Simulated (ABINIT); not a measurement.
## AgCl (Pm-3m): G0W0 on several meshes in ABINIT

How does the mesh move the gap of AgCl (Pm-3m)?

Program: ABINIT 10.8.3. Level of theory: LDA and many-body steps on it, plane waves. Results are calculated unless marked as measured.

## Step 1: The structure

Symmetry: Pm-3m, No. 221, cubic system. The conventional cell has a = 3.434 Å, b = 3.434 Å, c = 3.434 Å, α = 90.00°, β = 90.00°, γ = 90.00°. Nearest to Ag lie 8 Cl at 2.97 Å. Nearest to Cl lie 8 Ag at 2.97 Å. Farther neighbours and most contacts between anions are not listed.

The cell and positions are those that the Materials Project relaxed with its own functionals (PBE, PBE+U or r2SCAN), kept fixed. This is not the form that AgCl usually takes at ambient conditions.

## Step 2: Empty states on the mesh, 4×4×4 mesh, 141 bands

This step: ABINIT 10.8.3; DFT, LDA, plane waves, norm-conserving pseudopotentials.

The sums over transitions need many empty states on a uniform mesh; this step solves for them.

run.abi reads:

```
acell 3*1.0 Angstrom
rprim 
  3.433973000000 0.000000000000 0.000000000000
  0.000000000000 3.433973000000 0.000000000000
  0.000000000000 0.000000000000 3.433973000000
ntypat 2
znucl 47 17
natom 2
typat 1 2
xred 
  0.000000000000 0.000000000000 0.000000000000
  0.500000000000 0.500000000000 0.500000000000
pp_dirpath "pseudos"
pseudos "Ag.upf, Cl.upf"
ecut 39
ngkpt 4 4 4
nshiftk 1
shiftk 0 0 0
kptopt 1
chksymbreak 0
irdden 1
istwfk *1
nband 141
prtvol 0
optdriver 6
gwr_task "HDIAGO"
paral_kgb 0
occopt 1
indata_prefix "in"
outdata_prefix "out"
tmpdata_prefix "tmp"
```

On the command line:

```bash
$ OMP_NUM_THREADS=1 mpirun -n 4 abinit run.abi > log
```

Numbers of over 12 decimals in the logs are rounded to 6 here.

What it wrote:

```text
.Version 10.8.3 of ABINIT. v10.8.2 released Aug 2026.

 Symmetries : space group Pm -3 m (#221); Bravais cP (primitive cubic)
[... echo of the input left out ...]
== DATASET  1 ==================================================================
-   mpi_nproc: 4, omp_nthreads: 1 (-1 if OMP is not activated)

--- !DatasetInfo
iteration_state: {dtset: 1, }
dimensions: {natom: 2, nkpt: 10, mband: 141, nsppol: 1, nspinor: 1, nspden: 1, mpw: 3197, }
cutoff_energies: {ecut:  39.0, pawecutdg:  -1.0, }
[...]
Indirect band gap semiconductor
 Fundamental gap:     0.273 (eV)
   VBM:     4.514 (eV) at k: [ 5.0000E-01,  0.0000E+00,  0.0000E+00]
   CBM:     4.787 (eV) at k: [ 0.0000E+00,  0.0000E+00,  0.0000E+00]
 Direct gap:         1.787 (eV) at k: [ 0.0000E+00,  0.0000E+00,  0.0000E+00]

== END DATASET(S) ==============================================================
================================================================================

 -outvars: echo values of variables after computation  --------
           etotal      0.0000000000E+00
            nband         141
             nkpt          10
          spgroup         221
 [... the other variables as echoed above ...]

 Calculation completed.
```

It took 66 s on 4 MPI ranks of Arm Neoverse V2, shared host; peak memory 2.4 GiB; 4.4 min of CPU time.

This step gave:

- gap: 0.2732 eV
- k of the valence top: 0.5, 0, 0
- k of the conduction bottom: 0, 0, 0
- least direct gap: 1.787 eV
- k points computed: 10
- lowest point of the top converged band, above the valence top: 106.5459 eV

On this mesh the gap is 0.273 eV.

The density comes from a self-consistent run that is not shown.

## Step 3: Screening, 4×4×4 mesh, 62 bands, screening to 141.5 eV

The RPA dielectric matrix is built and inverted for each q.

This step: RPA screening on LDA, plane waves, norm-conserving pseudopotentials.

Edit run.abi of step 2 so:

```diff
@@ -20,10 +20,11 @@
 chksymbreak 0
-irdden 1
 istwfk *1
-nband 141
-prtvol 0
-optdriver 6
-gwr_task "HDIAGO"
-paral_kgb 0
 occopt 1
+irdwfk 1
+optdriver 3
+nband 62
+ecuteps 5.2
+inclvkb 2
+awtr 1
+symchi 1
 indata_prefix "in"
```

What it wrote:

```text
.Version 10.8.3 of ABINIT. v10.8.2 released Aug 2026.

 Symmetries : space group Pm -3 m (#221); Bravais cP (primitive cubic)
[... echo of the input left out ...]
== DATASET  1 ==================================================================
-   mpi_nproc: 4, omp_nthreads: 1 (-1 if OMP is not activated)

--- !DatasetInfo
iteration_state: {dtset: 1, }
dimensions: {natom: 2, nkpt: 10, mband: 62, nsppol: 1, nspinor: 1, nspden: 1, mpw: 3197, }
cutoff_energies: {ecut:  39.0, pawecutdg:  -1.0, }
electrons: {nelect:   2.60000000E+01, charge:   0.00000000E+00, occopt:   1.00000000E+00, tsmear:   1.00000000E-02, }

 SCREENING: Calculation of the susceptibility and dielectric matrices

 Based on a program developped by R.W. Godby, V. Olevano, G. Onida, and L. Reining.
 Incorporated in ABINIT by V. Olevano, G.-M. Rignanese, and M. Torrent.
.Using double precision arithmetic ; gwpc =  8

[... cell and pseudopotentials left out ...]
--------------------------------------------------------------------------------

 ==== K-mesh for the wavefunctions ====
 Number of points in the irreducible wedge :    10
[... list of points left out ...]
 Together with 48 symmetry operations and time-reversal symmetry
 yields    64 points in the full Brillouin Zone.

 ==== Q-mesh for the screening function ====
 Number of points in the irreducible wedge :    10
[... list of points left out ...]
 Together with 48 symmetry operations and time-reversal symmetry
 yields    64 points in the full Brillouin Zone.

 setmesh: FFT mesh size selected  =    25x   25x   25
          total number of points  =        15625

 vcoul_init : cutoff-mode = AUXILIARY_FUNCTION
 q-points for optical limit:   1
     1)      0.000010    0.000020    0.000030

- screening: taking advantage of time-reversal symmetry
- Maximum band index for partially occupied states nbvw = 13
- Remaining bands to be divided among processors   nbcw = 49
- Number of bands treated by each node ~12

 Number of electrons calculated from density =   26.0000; Expected =   26.0000
 average of density, n =  0.095145
 r_s =    1.3589
 omega_plasma =   29.7542 [eV]

 calculating chi0 at frequencies [eV] :
  1    0.000000E+00    0.000000E+00
  2    0.000000E+00    2.975423E+01

--------------------------------------------------------------------------------
  q-point number  1        q = ( 0.000000, 0.000000, 0.000000) [r.l.u.]
--------------------------------------------------------------------------------
[... chi0 elements left out ...]
 For q-point:  0.000010 0.000020 0.000030
  dielectric constant =   8.3489
  dielectric constant without local fields =   8.8009

  Average fulfillment of the sum rule on Im[epsilon] for q-point    1 :     48.36  [%]
[... wings left out ...]
  q-point number  2        q = ( 0.250000, 0.000000, 0.000000) [r.l.u.]
--------------------------------------------------------------------------------
[... chi0 elements left out ...]
  Average fulfillment of the sum rule on Im[epsilon] for q-point    2 :     65.41  [%]

 [... 8 further q-points ...]
```

Elapsed: 13 s, on 4 MPI ranks; peak memory 0.61 GiB; 52 s of CPU time.

This step gave:

| Property | Result |
| --- | --- |
| ε∞ with local fields, on this mesh, along the program's q direction | 8.349 |
| the same without local fields | 8.801 |
| plasma frequency | 29.75 eV |
| plane waves in the screening matrix | 171 |

Local fields lower ε∞ by 5 %. On a Γ-centred mesh this coarse the value itself is usually too large, while a short band sum pulls it down.

## Step 4: 4×4×4

The self-energy is evaluated for the states that the input lists, and the levels follow from it, in one-shot runs by the linearised quasiparticle equation.

This step: G0W0 on LDA, plane waves, norm-conserving pseudopotentials.

Edit run.abi of step 3 so:

```diff
@@ -23,8 +23,17 @@
 irdwfk 1
-optdriver 3
+optdriver 4
 nband 62
+gwcalctyp 0
+ecutsigx 39
+symsigma 1
+nkptgw 2
+kptgw 
+  0.5000000000 0.0000000000 0.0000000000
+  0.0000000000 0.0000000000 0.0000000000
+bdgw 
+  12 15
+  11 16
 ecuteps 5.2
-inclvkb 2
-awtr 1
-symchi 1
+irdscr 1
+ppmodel 1
 indata_prefix "in"
```

What it wrote:

```text
.Version 10.8.3 of ABINIT. v10.8.2 released Aug 2026.

 Symmetries : space group Pm -3 m (#221); Bravais cP (primitive cubic)
[... echo of the input left out ...]
== DATASET  1 ==================================================================
-   mpi_nproc: 4, omp_nthreads: 1 (-1 if OMP is not activated)

--- !DatasetInfo
iteration_state: {dtset: 1, }
dimensions: {natom: 2, nkpt: 10, mband: 62, nsppol: 1, nspinor: 1, nspden: 1, mpw: 3197, }
cutoff_energies: {ecut:  39.0, pawecutdg:  -1.0, }
electrons: {nelect:   2.60000000E+01, charge:   0.00000000E+00, occopt:   1.00000000E+00, tsmear:   1.00000000E-02, }

 SIGMA: Calculation of the GW corrections

 Based on a program developped by R.W. Godby, V. Olevano, G. Onida, and L. Reining.
 Incorporated in ABINIT by V. Olevano, G.-M. Rignanese, and M. Torrent.
.Using double precision arithmetic ; gwpc =  8

[... cell and pseudopotentials left out ...]
--------------------------------------------------------------------------------

 ==== K-mesh for the wavefunctions ====
 Number of points in the irreducible wedge :    10
[... list of points left out ...]
 Together with 48 symmetry operations and time-reversal symmetry
 yields    64 points in the full Brillouin Zone.

 ==== Q-mesh for screening function ====
 Number of points in the irreducible wedge :    10
[... list of points left out ...]
 Together with 48 symmetry operations and time-reversal symmetry
 yields    64 points in the full Brillouin Zone.

 vcoul_init : cutoff-mode = AUXILIARY_FUNCTION
 q-points for optical limit:   1
     1)      0.000010    0.000020    0.000030
 setmesh: FFT mesh size selected  =    40x   40x   40
          total number of points  =        64000

 Number of electrons calculated from density =   26.0000; Expected =   26.0000
 average of density, n =  0.095145
 r_s =    1.3589
 omega_plasma =   29.7542 [eV]

 === KS Band Gaps ===
  >>>> For spin  1
   Minimum direct gap =   1.7872 [eV], located at k-point      :   0.0000  0.0000  0.0000
   Fundamental gap    =   0.2732 [eV], Top of valence bands at :   0.5000  0.0000  0.0000
                                       Bottom of conduction at :   0.0000  0.0000  0.0000
 SIGMA fundamental parameters:
 PLASMON POLE MODEL  1
 number of plane-waves for SigmaX                 3191
 number of plane-waves for SigmaC and W            171
 number of plane-waves for wavefunctions          3191
 number of bands                                    62
 number of independent spin polarizations            1
 number of spinorial components                      1
 number of k-points in IBZ                          10
 number of q-points in IBZ                          10
 number of symmetry operations                      48
 number of k-points in BZ                           64
 number of q-points in BZ                           64
 number of frequencies for dSigma/dE                 9
 frequency step for dSigma/dE [eV]                0.25
 number of omega for Sigma on real axis              0
 max omega for Sigma on real axis  [eV]           0.00
 zcut for avoiding poles [eV]                     0.10

 EPSILON^-1 parameters (SCR file):
 dimension of the eps^-1 matrix on file            171
 dimension of the eps^-1 matrix used               171
 number of plane-waves for wavefunctions          3191
 number of bands                                    62
 number of q-points in IBZ                          10
 number of frequencies                               2
 number of real frequencies                          1
 number of imag frequencies                          1

 matrix elements of self-energy operator (all in [eV])

 Perturbative Calculation

--- !SelfEnergy_ee
iteration_state: {dtset: 1, }
kpoint     : [   0.500,    0.000,    0.000, ]
spin       : 1
KS_gap     :    4.617
QP_gap     :    5.981
Delta_QP_KS:    1.364
data: !SigmaeeData |
     Band     E0 <VxcDFT>   SigX SigC(E0)      Z dSigC/dE  Sig(E)    E-E0       E
       12   4.514 -18.976 -23.695   3.866   0.787  -0.271 -19.647  -0.671   3.844
       13   4.514 -18.976 -23.695   3.866   0.787  -0.271 -19.647  -0.671   3.844
       14   9.131 -10.713  -5.763  -4.107   0.822  -0.216 -10.019   0.694   9.824
       15   9.796 -14.024  -8.174  -4.628   0.797  -0.255 -13.051   0.973  10.769

--- !SelfEnergy_ee
iteration_state: {dtset: 1, }
kpoint     : [   0.000,    0.000,    0.000, ]
spin       : 1
KS_gap     :    1.787
QP_gap     :    3.291
Delta_QP_KS:    1.504
data: !SigmaeeData |
     Band     E0 <VxcDFT>   SigX SigC(E0)      Z dSigC/dE  Sig(E)    E-E0       E
       11   3.000 -14.227 -18.416   3.239   0.783  -0.278 -14.971  -0.744   2.257
       12   3.000 -14.227 -18.416   3.239   0.783  -0.278 -14.971  -0.744   2.257
       13   3.000 -14.227 -18.416   3.239   0.783  -0.278 -14.971  -0.744   2.257
       14   4.787 -11.879  -7.280  -3.670   0.819  -0.221 -11.119   0.760   5.548
       15  13.687 -12.371  -7.117  -4.190   0.817  -0.224 -11.502   0.869  14.556
       16  13.687 -12.371  -7.117  -4.190   0.817  -0.224 -11.502   0.869  14.556

== END DATASET(S) ==============================================================
================================================================================

 -outvars: echo values of variables after computation  --------
           etotal      0.0000000000E+00
            nband          62
             nkpt          10
          spgroup         221
 [... the other variables as echoed above ...]

 Calculation completed.
```

The job ended after 5 s (4 MPI ranks; peak memory 0.66 GiB).

This step gave:

```
G0W0 gap on the points computed              : 1.704 eV
starting gap on the mesh                     : 0.2732 eV
k of the valence top                         : 0.5, 0, 0
k of the conduction bottom                   : 0, 0, 0
Z at the valence top                         : 0.787
Z at the conduction bottom                   : 0.819
least direct G0W0 gap on the computed points : 3.291 eV
```

The gap on the mesh goes from 0.27 eV to 1.70 eV, a correction of +1.43 eV.

## Step 5: Empty states on the mesh, 6×6×6 mesh, 68 bands

This step: DFT, LDA, plane waves, norm-conserving pseudopotentials.

Edit run.abi of step 4 so:

```diff
@@ -15,3 +15,3 @@
 ecut 39
-ngkpt 4 4 4
+ngkpt 6 6 6
 nshiftk 1
@@ -20,20 +20,10 @@
 chksymbreak 0
+iscf -2
+irdden 1
 istwfk *1
-occopt 1
-irdwfk 1
-optdriver 4
-nband 62
-gwcalctyp 0
-ecutsigx 39
-symsigma 1
-nkptgw 2
-kptgw 
-  0.5000000000 0.0000000000 0.0000000000
-  0.0000000000 0.0000000000 0.0000000000
-bdgw 
-  12 15
-  11 16
-ecuteps 5.2
-irdscr 1
-ppmodel 1
+nband 68
+nbdbuf 6
+tolwfr 1e-09
+nstep 60
+prtvol 0
 indata_prefix "in"
```

What it wrote:

```text
.Version 10.8.3 of ABINIT. v10.8.2 released Aug 2026.

 Symmetries : space group Pm -3 m (#221); Bravais cP (primitive cubic)
[... echo of the input left out ...]
== DATASET  1 ==================================================================
-   mpi_nproc: 4, omp_nthreads: 1 (-1 if OMP is not activated)

--- !DatasetInfo
iteration_state: {dtset: 1, }
dimensions: {natom: 2, nkpt: 20, mband: 68, nsppol: 1, nspinor: 1, nspden: 1, mpw: 3200, }
cutoff_energies: {ecut:  39.0, pawecutdg:  -1.0, }
[...]
1.93620    1.93620    1.93620    2.15474    2.15474    2.15474    2.16475    2.16475
   2.20408    2.24392    2.24392    2.24392    2.27928    2.27928    2.35891    2.35891
   2.35891    2.39949    2.52033    2.52096
 prteigrs : prtvol=0 or 1, do not print more k-points.

== END DATASET(S) ==============================================================
================================================================================

 -outvars: echo values of variables after computation  --------
            nband          68
             nkpt          20
          spgroup         221
 [... the other variables as echoed above ...]

 Calculation completed.
```

Wall time 22 s (4 MPI ranks); peak memory 0.32 GiB; 88 s of CPU time.

Numbers from this step:

```yaml
gap: 0.2732 eV
k_of_the_valence_top: 0.5, 0, 0
k_of_the_conduction_bottom: 0, 0, 0
least_direct_gap: 1.787 eV
k_points_computed: 20
lowest_point_of_the_top_converged_band_above_the_valence_top: 57.4854 eV
```

On this mesh the gap is 0.273 eV.

## Step 6: Screening, 6×6×6 mesh, 62 bands, screening to 141.5 eV

This step: RPA screening on LDA, plane waves, norm-conserving pseudopotentials.

Edit run.abi of step 5 so:

```diff
@@ -20,10 +20,11 @@
 chksymbreak 0
-iscf -2
-irdden 1
 istwfk *1
-nband 68
-nbdbuf 6
-tolwfr 1e-09
-nstep 60
-prtvol 0
+occopt 1
+irdwfk 1
+optdriver 3
+nband 62
+ecuteps 5.2
+inclvkb 2
+awtr 1
+symchi 1
 indata_prefix "in"
```

What it wrote:

```text
.Version 10.8.3 of ABINIT. v10.8.2 released Aug 2026.

 Symmetries : space group Pm -3 m (#221); Bravais cP (primitive cubic)
[... echo of the input left out ...]
== DATASET  1 ==================================================================
-   mpi_nproc: 4, omp_nthreads: 1 (-1 if OMP is not activated)

--- !DatasetInfo
iteration_state: {dtset: 1, }
dimensions: {natom: 2, nkpt: 20, mband: 62, nsppol: 1, nspinor: 1, nspden: 1, mpw: 3200, }
cutoff_energies: {ecut:  39.0, pawecutdg:  -1.0, }
electrons: {nelect:   2.60000000E+01, charge:   0.00000000E+00, occopt:   1.00000000E+00, tsmear:   1.00000000E-02, }

 SCREENING: Calculation of the susceptibility and dielectric matrices

 Based on a program developped by R.W. Godby, V. Olevano, G. Onida, and L. Reining.
 Incorporated in ABINIT by V. Olevano, G.-M. Rignanese, and M. Torrent.
.Using double precision arithmetic ; gwpc =  8

[... cell and pseudopotentials left out ...]
--------------------------------------------------------------------------------

 ==== K-mesh for the wavefunctions ====
 Number of points in the irreducible wedge :    20
[... list of points left out ...]
 Together with 48 symmetry operations and time-reversal symmetry
 yields   216 points in the full Brillouin Zone.

 ==== Q-mesh for the screening function ====
 Number of points in the irreducible wedge :    20
[... list of points left out ...]
 Together with 48 symmetry operations and time-reversal symmetry
 yields   216 points in the full Brillouin Zone.

 setmesh: FFT mesh size selected  =    25x   25x   25
          total number of points  =        15625

 vcoul_init : cutoff-mode = AUXILIARY_FUNCTION
 q-points for optical limit:   1
     1)      0.000010    0.000020    0.000030

- screening: taking advantage of time-reversal symmetry
- Maximum band index for partially occupied states nbvw = 13
- Remaining bands to be divided among processors   nbcw = 49
- Number of bands treated by each node ~12

 Number of electrons calculated from density =   26.0000; Expected =   26.0000
 average of density, n =  0.095145
 r_s =    1.3589
 omega_plasma =   29.7542 [eV]

 calculating chi0 at frequencies [eV] :
  1    0.000000E+00    0.000000E+00
  2    0.000000E+00    2.975423E+01

--------------------------------------------------------------------------------
  q-point number  1        q = ( 0.000000, 0.000000, 0.000000) [r.l.u.]
--------------------------------------------------------------------------------
[... chi0 elements left out ...]
 For q-point:  0.000010 0.000020 0.000030
  dielectric constant =   6.7315
  dielectric constant without local fields =   7.1799

  Average fulfillment of the sum rule on Im[epsilon] for q-point    1 :     48.47  [%]
[... wings left out ...]
  q-point number  2        q = ( 0.166667, 0.000000, 0.000000) [r.l.u.]
--------------------------------------------------------------------------------
[... chi0 elements left out ...]
  Average fulfillment of the sum rule on Im[epsilon] for q-point    2 :     69.58  [%]

 [... 18 further q-points ...]
```

The job ended after 75 s (4 MPI ranks; peak memory 0.96 GiB; 5 min of CPU time).

This step gave:

- ε∞ with local fields, on this mesh, along the program's q direction: 6.731
- the same without local fields: 7.180
- plasma frequency: 29.75 eV
- plane waves in the screening matrix: 171

[end of part 1 of 2]

[Paths, hosts, dates, memory and timing lines, banners, echoed tables and standing remarks are left out of the program output.]

[Logs are printed without paths, hosts, clocks, repeated set-up lines and the standing remarks that a program may print on its own settings, such as how far it seeks lower states.]

[Runs of the session that timed out or met a known fault of the program may be left out.]

[Hosts, paths, dates, database ids (printed as entryN), source tags and the programs' standing remarks are cut or masked in the printed files.]

[G0W0 gaps are taken among the corrected bands and points alone; a level outside them can change the order at an edge.]

[Where the unnamed code stands beside ABINIT at settings called matched, ABINIT's density can come from a denser mesh and the files from another edition; pairs whose starting gaps differed by over 0.03 eV were left out, so agreement reads better than it is.]
